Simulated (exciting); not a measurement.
TlClO3, space group R3m, O K edge of atom 3, with 1 Cl at 1.51 Å (terminal, site symmetry m); the tensor is averaged over the atoms equivalent by symmetry. Method: exciting, all-electron LAPW+lo, LDA, exchange and screened direct term (singlet BSE), 3×3×3 shifted k points, 33 conduction bands, |G+q| up to 3 bohr⁻¹, full RPA screening with nempty = 62, Lorentzian half width 0.45 eV.

```
Tl Cl O
1.0
     3.05819    1.76565    2.90860
    -3.05819    1.76565    2.90860
     0.00000   -3.53129    2.90860
Tl Cl O
1 1 3
Direct
  0.99934 0.99934 0.99934
  0.51116 0.51116 0.51116
  0.44423 0.84104 0.44423
  0.44423 0.44423 0.84104
  0.84104 0.44423 0.44423
```

Energy from the Kohn–Sham onset, core level to the lowest empty state found on the meshes used; scaled to the maximum of the polarisation mean:

```
E (eV)  curve 1  curve 2
  -6.5     0.02     0.02
  -6.0     0.02     0.03
  -5.5     0.03     0.04
  -5.0     0.04     0.06
  -4.5     0.06     0.09
  -4.0     0.11     0.15
  -3.5     0.23     0.31
  -3.0     0.62     0.83
  -2.5     0.65     0.99
  -2.0     0.44     0.93
  -1.5     0.58     0.71
  -1.0     0.34     0.54
  -0.5     0.25     0.42
   0.0     0.21     0.30
   0.5     0.19     0.23
   1.0     0.15     0.17
   1.5     0.12     0.12
   2.0     0.10     0.08
   2.5     0.07     0.06
   3.0     0.06     0.05
   3.5     0.07     0.04
   4.0     0.13     0.05
   4.5     0.23     0.08
   5.0     0.24     0.12
   5.5     0.24     0.17
   6.0     0.25     0.24
   6.5     0.24     0.27
   7.0     0.23     0.26
   7.5     0.23     0.25
   8.0     0.18     0.21
   8.5     0.15     0.17
   9.0     0.15     0.17
   9.5     0.15     0.16
  10.0     0.15     0.15
  10.5     0.14     0.13
  11.0     0.13     0.13
  11.5     0.14     0.15
  12.0     0.13     0.15
  12.5     0.10     0.12
  13.0     0.10     0.10
  13.5     0.09     0.10
  14.0     0.09     0.10
  14.5     0.10     0.11
  15.0     0.11     0.12
  15.5     0.11     0.12
  16.0     0.09     0.11
  16.5     0.10     0.11
  17.0     0.10     0.10
  17.5     0.10     0.09
```

Question: The curves are the diagonal elements of Im ε for ε ∥ c and ⊥ c. Which is which?

Curve 1: ε ∥ c, maxima -2.7 eV (0.80), -1.5 eV (0.59) and 6.1 eV (0.26); 1 lower ones aren't listed. Curve 2: ε ⊥ c, maxima -2.7 eV (1.10), -2.0 eV (0.93) and 6.5 eV (0.27). A K edge probes the empty p states along ε, which follow the bonds' lengths and directions.

Wall times in the study that this comes from, which may hold more runs than are used here (exciting, LDA, LAPW, TlClO3, 5 atoms, k-mesh 3×3×3), on shared hosts:

| run | empty bands | hardware | wall time |
| --- | --- | --- | --- |
| SCF | – | 2 MPI ranks of Arm Neoverse V1 | 6.7 min |
| core-level BSE | 33 | 2 MPI ranks of Arm Neoverse V1 | 31 min |
| independent-particle core spectrum, from stored matrix elements | 33 | 2 threads of Arm Neoverse V1 | 3 s |
| core-level BSE without the direct term, from stored matrix elements | 33 | 2 threads of Arm Neoverse V1 | 9 s |
| SCF (altered settings) | – | 2 MPI ranks of Arm Neoverse V1 | 7.8 min |

Each time is that of one step. Some steps read the files of earlier runs, which need not all be listed here.

[Banner, clock and machine lines of the logs are left out without a mark of their own.]

[Logs are printed without paths, hosts, clocks, repeated set-up lines and the standing remarks that a program may print on its own settings, such as how far it seeks lower states.]

[Hosts, paths, dates, database ids (printed as entryN), source tags and the programs' standing remarks are cut or masked in the printed files.]
